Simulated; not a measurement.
## Formation energy and levels of the substitutional impurity Cd_Li in LiNbF6 (R-3)

Charge states of Cd_Li in LiNbF6 (R-3), set against the band edges. Model: a cell of 64 host atoms with 1 Li taken out and 1 Cd put in.

Main program and level: unnamed code; place-levels on PBEsol runs: charge-transition levels and formation energies with image-charge correction and potential alignment at the atomic sites.

## (1) Starting point

The cell holds 64 atoms: 7 Li, 8 Nb, 48 F and 1 Cd. Its edges and angles: a = 11.121 Å, b = 11.121 Å, c = 11.121 Å, α = 60.0°, β = 60.0°, γ = 60.0°. It derives from LiNbF6 (space group R-3). Nearest the centre at fractional (0.250, 0.250, 0.750): Cd9 at 0.00 Å, F11 at 2.03 Å, F15 at 2.03 Å, F12 at 2.03 Å, F13 at 2.03 Å, F14 at 2.03 Å, F16 at 2.03 Å, Nb58 at 3.93 Å.

Coordinates:

```xyz
64
Lattice="5.5583 3.2091 9.0824 -5.5583 3.2091 9.0824 0.0000 -6.4182 9.0824" Properties=species:S:1:pos:R:3 pbc="T T T"
Li    0.0000    0.0000    6.8118
Nb    0.0000    0.0000    0.0000
F    -1.4406   -0.8177    7.9843
F     0.0121    1.6565    7.9843
F     1.4285   -0.8388    7.9843
F     1.4406    0.8177    5.6393
F    -0.0121   -1.6565    5.6393
F    -1.4285    0.8388    5.6393
Cd    0.0000   -3.2091   11.3530
Nb    0.0000   -3.2091    4.5412
F    -1.4406   -4.0268   12.5255
F     0.0121   -1.5526   12.5255
F     1.4285   -4.0478   12.5255
F     1.4406   -2.3914   10.1805
F    -0.0121   -4.8656   10.1805
F    -1.4285   -2.3703   10.1805
Li   -2.7791    1.6045   11.3530
Nb   -2.7791    1.6045    4.5412
F    -4.2198    0.7868   12.5255
F    -2.7670    3.2610   12.5255
F    -1.3507    0.7658   12.5255
F    -1.3385    2.4223   10.1805
F    -2.7913   -0.0519   10.1805
F    -4.2076    2.4433   10.1805
Li   -2.7791   -1.6045   15.8942
Nb   -2.7791   -1.6045    9.0824
F    -4.2198   -2.4223   17.0667
F    -2.7670    0.0519   17.0667
F    -1.3507   -2.4433   17.0667
F    -1.3385   -0.7868   14.7217
F    -2.7913   -3.2610   14.7217
F    -4.2076   -0.7658   14.7217
Li    2.7791    1.6045   11.3530
Nb    2.7791    1.6045    4.5412
F     1.3385    0.7868   12.5255
F     2.7913    3.2610   12.5255
F     4.2076    0.7658   12.5255
F     4.2198    2.4223   10.1805
F     2.7670   -0.0519   10.1805
F     1.3507    2.4433   10.1805
Li    2.7791   -1.6045   15.8942
Nb    2.7791   -1.6045    9.0824
F     1.3385   -2.4223   17.0667
F     2.7913    0.0519   17.0667
F     4.2076   -2.4433   17.0667
F     4.2198   -0.7868   14.7217
F     2.7670   -3.2610   14.7217
F     1.3507   -0.7658   14.7217
Li    0.0000    3.2091   15.8942
Nb    0.0000    3.2091    9.0824
F    -1.4406    2.3914   17.0667
F     0.0121    4.8656   17.0667
F     1.4285    2.3703   17.0667
F     1.4406    4.0268   14.7217
F    -0.0121    1.5526   14.7217
F    -1.4285    4.0478   14.7217
Li    0.0000    0.0000   20.4355
Nb    0.0000    0.0000   13.6236
F    -1.4406   -0.8177   21.6080
F     0.0121    1.6565   21.6080
F     1.4285   -0.8388   21.6080
F     1.4406    0.8177   19.2629
F    -0.0121   -1.6565   19.2629
F    -1.4285    0.8388   19.2629
```

Screening for the image-charge correction: ε∞ = 2.11, ε0 = 6.37, from a response run on this crystal (DFPT, PBEsol) at that run's own cell.

The cell's shortest repeat is 11.1 Å.

## (2) Charge states

Levels follow from differences of total energies between charge states, each relaxed by itself.

Each atom starts 0.05 Å or so off its site in a random direction: a symmetric start keeps its symmetry, and would miss off-centre moves and Jahn–Teller distortions. Forces are taken at one point at (¼, ¼, ¼). The cell holds 1 electron fewer than the neutral one, with a uniform background that keeps it neutral on the whole.

The sampling was tested on the host first: at the k-points planned (1x1x1 shifted 0.25 0.25 0.25) its energy lies 0.001 eV an atom from the dense-mesh value, under the bound of 0.02 eV set for this test; that bounds the host's error, not the defect's.

One state's input; the others differ in charge, spin, start and seed, and in occupations where the table says so.

qp1.relax/input.yaml reads:

```yaml
crystal:
  lattice:
    - [2.77914158, 1.60453816, 4.54121163]
    - [-2.77914158, 1.60453816, 4.54121163]
    - [0.0, -3.20907626, 4.54121165]
  atoms:
    - { symbol: Li, position: [0.5, 0.5, 0.5] }
    - { symbol: Nb, position: [0.0, 0.0, 0.0] }
    - { symbol: F, position: [0.2419393, 0.76031231, 0.7559414] }
    - { symbol: F, position: [0.76031231, 0.7559414, 0.2419393] }
    - { symbol: F, position: [0.7559414, 0.2419393, 0.76031231] }
    - { symbol: F, position: [0.7580607, 0.23968769, 0.2440586] }
    - { symbol: F, position: [0.23968769, 0.2440586, 0.7580607] }
    - { symbol: F, position: [0.2440586, 0.7580607, 0.23968769] }
  supercell: [2, 2, 2]
  defects: [{ substitution: { at: 8, symbol: Cd } }]
total_charge: 1
basis:
  ecutwfc: 420
  xc_grid: 2
hamiltonian:
  xc: pbesol
kpoints:
  mp_grid: { grid: [1, 1, 1], shift: [0.25, 0.25, 0.25] }
scf:
  occupations: { method: fixed }
  max_iter: 100
output:
  forces: true
  charged_corrections: { epsilon: 2.11, static_epsilon: 6.37 }
relax:
  f_tol: 0.02
  max_steps: 80
  random_displacement: { amplitude: 0.05, seed: 5401 }
checkpoint:
  write: "../qp1.relax.run"
  compress: false
  write_wavefunctions: true
  write_every: 100000
```

Command:

```sh
> dft run input.yaml --threads 4 --pin off --max-ram 7536MiB --backend cpu --events-out ev --progress --plain --runs-dir out
```

Defect states can disperse in a cell of this size, so the energy is taken again at a 2×2×2 shifted mesh, on the relaxed structure.

The run of this state that the levels use, under PBEsol:

qp1.point/input.yaml reads:

```yaml
crystal:
  checkpoint: "../qp1.relax.run"
  host: checkpoint
total_charge: 1
basis:
  ecutwfc: 420
  xc_grid: 2
hamiltonian:
  xc: pbesol
kpoints:
  mp_grid: { grid: [2, 2, 2], shift: [0.5, 0.5, 0.5] }
scf:
  occupations: { method: fermi_dirac, width: 0.01 }
  max_iter: 100
output:
  forces: true
  eigenvalues: true
  charged_corrections:
    epsilon: 2.11
    static_epsilon: 6.37
    defect_position: [0.25, 0.25, 0.75]
  eigenstates: { localisation: true }
  populations: true
  band_densities: [{ bands: [v1, v1] }, { bands: [c1, c1] }]
  write_density: true
  write_potential: true
  volumetric_format: npy
checkpoint:
  read: "../qp1.relax.run"
  write: "../qp1.point.run"
  compress: false
  write_wavefunctions: false
  write_every: 100000
```

Relaxations under PBEsol at one point at (¼, ¼, ¼); times on 4 threads of Intel Xeon 6975P-C (Granite Rapids), shared host:

```csv
charge,moment (μB),occupations,outcome,steps,largest displacement against the far atoms (Å),time
0,1,fixed,converged,9,0.50,5.1 min
+1,0,fixed,converged,9,0.46,79 s
```

Single points under PBEsol at a 2×2×2 shifted mesh; times on 4 threads of Intel Xeon 6975P-C (Granite Rapids), shared host:

```csv
charge,moment (μB),occupations,outcome,time
0,1,fermi-dirac,converged,8.9 min
+1,0,fermi-dirac,converged,49 s
```

Distances (Å) from Cd9 to the nearest atoms after relaxation with PBEsol:

```csv
charge,moment (μB),1.,2.,3.,4.,5.,6.
0,1,F 2.18,F 2.18,F 2.18,F 2.18,F 2.20,F 2.20
+1,0,F 2.20,F 2.20,F 2.20,F 2.20,F 2.20,F 2.20
```

## (3) Levels against the band edges, PBEsol

A charged cell interacts with its images and the background, and its potential has another zero than the host's. place-levels removes the first by a point-charge model, screened by the static dielectric constant since the ions have relaxed around the charge, and the second by comparing potentials at atoms far from the defect.

The host is a run of the defect-free crystal in the same cutoffs, grids and k-points, so that basis and sampling errors cancel in part in the differences. Its band edges come from a run of the primitive cell that searches the zone for them. Chemical potentials are energies per atom of Li (bcc) and Cd (hcp), run with the same functional and cutoff.

levels.point.yaml reads:

```yaml
host:
  run: host.point.run
  levels_from: { run: edges.point.run }
states: [q0_M1.point.run, qp1.point.run]
geometry_from:
  q0_M1.point.run: q0_M1.relax.run
  qp1.point.run: qp1.relax.run
  host.point.run: host.relax.run
chemical_potentials:
  Li:
    energy: -202.99658
    dataset: "<sha256 of the dataset>"
  Cd:
    energy: -8184.064805
    dataset: <sha256 of the dataset>
epsilon: 2.11
static_epsilon: 6.37
vertical:
  - { from: qp1.point.run, to: qp1.point_neutral.run }
```

Command:

```sh
> dft place-levels levels.point.yaml -- --threads 4 --pin off --max-ram 7536MiB
```

Numbers of over 12 decimals in the logs are rounded to 6 here.

What it wrote:

```text
[... repeated set-up lines and file paths are left out, and long positions are rounded to six places ...]
(+1/0) 5.224 eV above the valence edge, 0.233 eV under the conduction edge
formation energy of charge +1: -0.867 eV with the Fermi level at the valence edge
formation energy of charge 0: +4.356 eV with the Fermi level at the valence edge
vertical +1 to 0: no energy, since no alignment is typed
  the change from vertical[0].from (qp1.point.run) to vertical[0].to (qp1.point_neutral.run): by its potential at epsilon 2.11 it stands at 0.754 0.747 0.251, with an rms radius of about 7.0 Å (4.0 4.0 4.0 Å across the planes of the cell's vectors); [...]
  edges by pbesol of host.levels_from (edges.point.run), its mesh sampled to repeats of 33.35 Å (the valence edge +0.022 eV and the conduction edge -0.012 eV from those of the host's own run), gap 5.457 eV; the host is sampled to repeats of 22.23 Å
  the defect's cells are sampled to repeats of 22.23 Å, like sampling
  charge +1: -84057.3475 eV with its correction of +0.575 eV, at epsilon 6.37, aligned at sites: +0.2458 eV, mean over 27 atomic sites at or beyond 5.56 Å from the defect at [0.2500, 0.2500, 0.7500], with +0.000000 for the charge's moments and without [...]
  charge 0: +0.000 eV for its dipole among its images, +0.000 omitted
  states[0] (q0_M1.point.run): levels filled in part (TS 0.017 eV): its energy is of no whole electron's
  of states[1] (qp1.point.run): it parts from the run at its places by a charge that spreads by about 4 Å along one vector (1.6 Å or more is wide), by its potential at epsilon 2.11, taken for that of held ions (one typed too small widens it), where the cell [...]
  of states[0] (q0_M1.point.run): its alignment with the host at atomic sites is doubtful: the mean over the far sites moves by -0.1840 eV from their farther parts to their nearer, more than 0.05 eV. [...]
  of vertical[0].from (qp1.point.run): it parts from the run at its places by a charge that spreads by about 4 Å along one vector (1.6 Å or more is wide), by its potential at epsilon 2.11, taken for that of held ions (one typed too small widens it), where the [...]
  vertical[0].to (qp1.point_neutral.run): levels filled in part (TS 0.019 eV): its energy is of no whole electron's
```

Elapsed: 0.21 s, on 4 threads of Intel Xeon 6975P-C (Granite Rapids), shared host.

Levels between the charges placed, in eV above the valence top:

```csv
,gap (eV),(+1/0)
PBEsol,5.46,5.22
```

Corrections by state:

```csv
charge,moment (μB),image terms and alignment (eV),band filling (eV),ε used,"over the lowest of its charge, as the program ranks them, band filling apart (eV)"
+1,0.0,0.575,-,6.37,0.000
0,1.0,0.000,-,-,0.000
```

The charged structures listed were also run neutral, and place-levels reads from each pair, by the potential or the spins, how wide the charge is by which they differ; that can be the carrier of either run.

```csv
charge,rms radius (Å),spread where it is widest against the cell (Å),wide from (Å),reading
+1,7.0,4.04,1.57,wide
```

The neutral runs of these pairs need not share the spin of the lowest neutral state, and very wide values only mean spread over the cell.

From the program's caveats on the states, each cut to its opening words:

- charge +1: it parts from the run at its places by a charge that spreads by about 4 Å along one vector (1.6 Å or more is wide), by its potential at epsilon 2.11, taken for [...]
- charge +1: its alignment with the host at atomic sites is doubtful: the mean over the far sites moves by -0.5876 eV from their farther parts to their nearer, more than [...]
- charge 0 (1 μB): its alignment with the host at atomic sites is doubtful: the mean over the far sites moves by -0.1840 eV from their farther parts to their nearer, more than [...]

Chemical potentials of the elements' reference phases, run alike. Formation energies (elemental references), with the Fermi level at the valence top and at the conduction bottom (gap 5.46 eV):

```csv
charge,at valence top (eV),at conduction bottom (eV),correction included (eV)
+1,-0.87,4.59,0.58
0,4.36,4.36,0.00
```

Fermi level (eV), lowest formation energy (eV) and a bar from the least value:
```
     0.00      -0.87 
     0.50      -0.37 ###
     0.99       0.12 ######
     1.49       0.62 #########
     1.98       1.12 ###########
     2.48       1.61 ##############
     2.98       2.11 #################
     3.47       2.61 ####################
     3.97       3.10 #######################
     4.47       3.60 ##########################
     4.96       4.09 ############################
     5.46       4.36 ##############################
```

## (4) Effect of the sampling

The relaxations' own energies give the levels at their sampling, for comparison.

levels.relax_mesh.yaml reads:

```yaml
host:
  run: host.relax.run
  levels_from: { run: edges.relax.run }
states: [q0_M1.relax.run, qp1.relax.run]
chemical_potentials:
  Li:
    energy: -202.99658
    dataset: "<sha256 of the dataset>"
  Cd:
    energy: -8184.064805
    dataset: <sha256 of the dataset>
```

Command:

```sh
> dft place-levels levels.relax_mesh.yaml -- --threads 4 --pin off --max-ram 7536MiB
```

What it wrote:

```text
(+1/0) 5.224 eV above the valence edge, 0.233 eV under the conduction edge
formation energy of charge +1: -0.877 eV with the Fermi level at the valence edge
formation energy of charge 0: +4.347 eV with the Fermi level at the valence edge
  edges by pbesol of host.levels_from (edges.relax.run), its mesh sampled to repeats of 33.35 Å (the valence edge +0.020 eV and the conduction edge -0.011 eV from those of the host's own run), gap 5.457 eV; the host is sampled to repeats of 11.12 Å
[... the lines on each state left out ...]
```

Wall time 0.12 s (4 threads).

Levels between neighbouring charges, in eV above the valence top:

```csv
,gap (eV),(+1/0)
"one point at (¼, ¼, ¼)",5.46,5.22
a 2×2×2 shifted mesh,5.46,5.22
```

Going from one point at (¼, ¼, ¼) to a 2×2×2 shifted mesh moves the levels that carry no band-filling term by up to 0.00 eV and formation energies against the elements by up to 0.01 eV.

## (5) What a wrong or other choice does

In this try the input is made faulty on purpose, to show what that does.

A choice is tested by changing it alone.

levels.try0.yaml is levels.point.yaml with these lines changed:

```diff
-epsilon: 2.11
-static_epsilon: 6.37
+epsilon: 1.0001
+static_epsilon: 1.0001
```

Command:

```sh
> dft place-levels levels.try0.yaml -- --threads 4 --pin off --max-ram 7536MiB
```

What it wrote:

```text
(+1/0) 4.027 eV above the valence edge, 1.430 eV under the conduction edge
formation energy of charge +1: +0.330 eV with the Fermi level at the valence edge
formation energy of charge 0: +4.356 eV with the Fermi level at the valence edge
vertical +1 to 0: no energy, since no alignment is typed
[...]
[... the lines on each state left out ...]
```

Run time: 0.24 s. Hardware: 4 threads of Intel Xeon 6975P-C (Granite Rapids), shared host.

The change: no screening of the image charge.

Levels in eV above the valence top; the changed ones are not the defect's:

```csv
,gap (eV),(+1/0)
changed,5.46,4.03
as set up,5.46,5.22
```

The largest shift is 1.20 eV.

## (6) Results

```
gap of the host                                                             : 5.46 eV (PBEsol)
level (plus 1/0)                                                            : 5.22 eV above the valence top
lowest of the charges placed, just above the valence top (0.02 eV)          : +1
lowest of the charges placed, just below the conduction bottom (0.02 eV)    : 0
lowest formation energy at mid-gap of the charges run, elemental references : 1.86 eV
```

What this shows: Of the charges placed (0 and +1), the lowest changes at 5.22 eV (+1/0) above the valence top, in a gap of 5.46 eV. (+1/0) lies nearer to a band edge than the share of the finite-size correction in it (0.58 eV), and that correction holds for a localised charge alone. Charges above +1 and below 0 were not placed, so these runs say nothing of levels that involve them. States placed: +1 at 0 μB; 0 at 1 μB. Other spin states or structures, where not listed, weren't placed. Cd is taken at its element; compounds, which aren't counted here, bound the chemical potentials and would shift these formation energies. Going from one point at (¼, ¼, ¼) to a 2×2×2 shifted mesh moves the levels that carry no band-filling term by up to 0.00 eV and formation energies against the elements by up to 0.01 eV. The program doubts the alignment of potentials for at least one state, a sign that the cell is small. Keep in mind: PBEsol makes the gap too small and tends to spread out bound carriers; where a gas molecule sets a chemical potential or the host's formation energy, its binding is uncorrected; spin–orbit coupling, which can matter with heavy atoms, is left out.

[Logs are printed without paths, hosts, clocks, repeated set-up lines and the standing remarks that a program may print on its own settings, such as how far it seeks lower states.]

[Hosts, paths, dates, database ids (printed as entryN), source tags and the programs' standing remarks are cut or masked in the printed files.]

[Where a table of states has a column of steps, it counts the stored structures, which are thinned; the runs took as many ionic steps or more.]

[A defect's name tells the site on which it was built; relaxed atoms can leave that site.]

[For some hosts the program warned that the k-mesh of the response run may be too coarse for force constants and the static dielectric constant; such warnings are not shown here.]
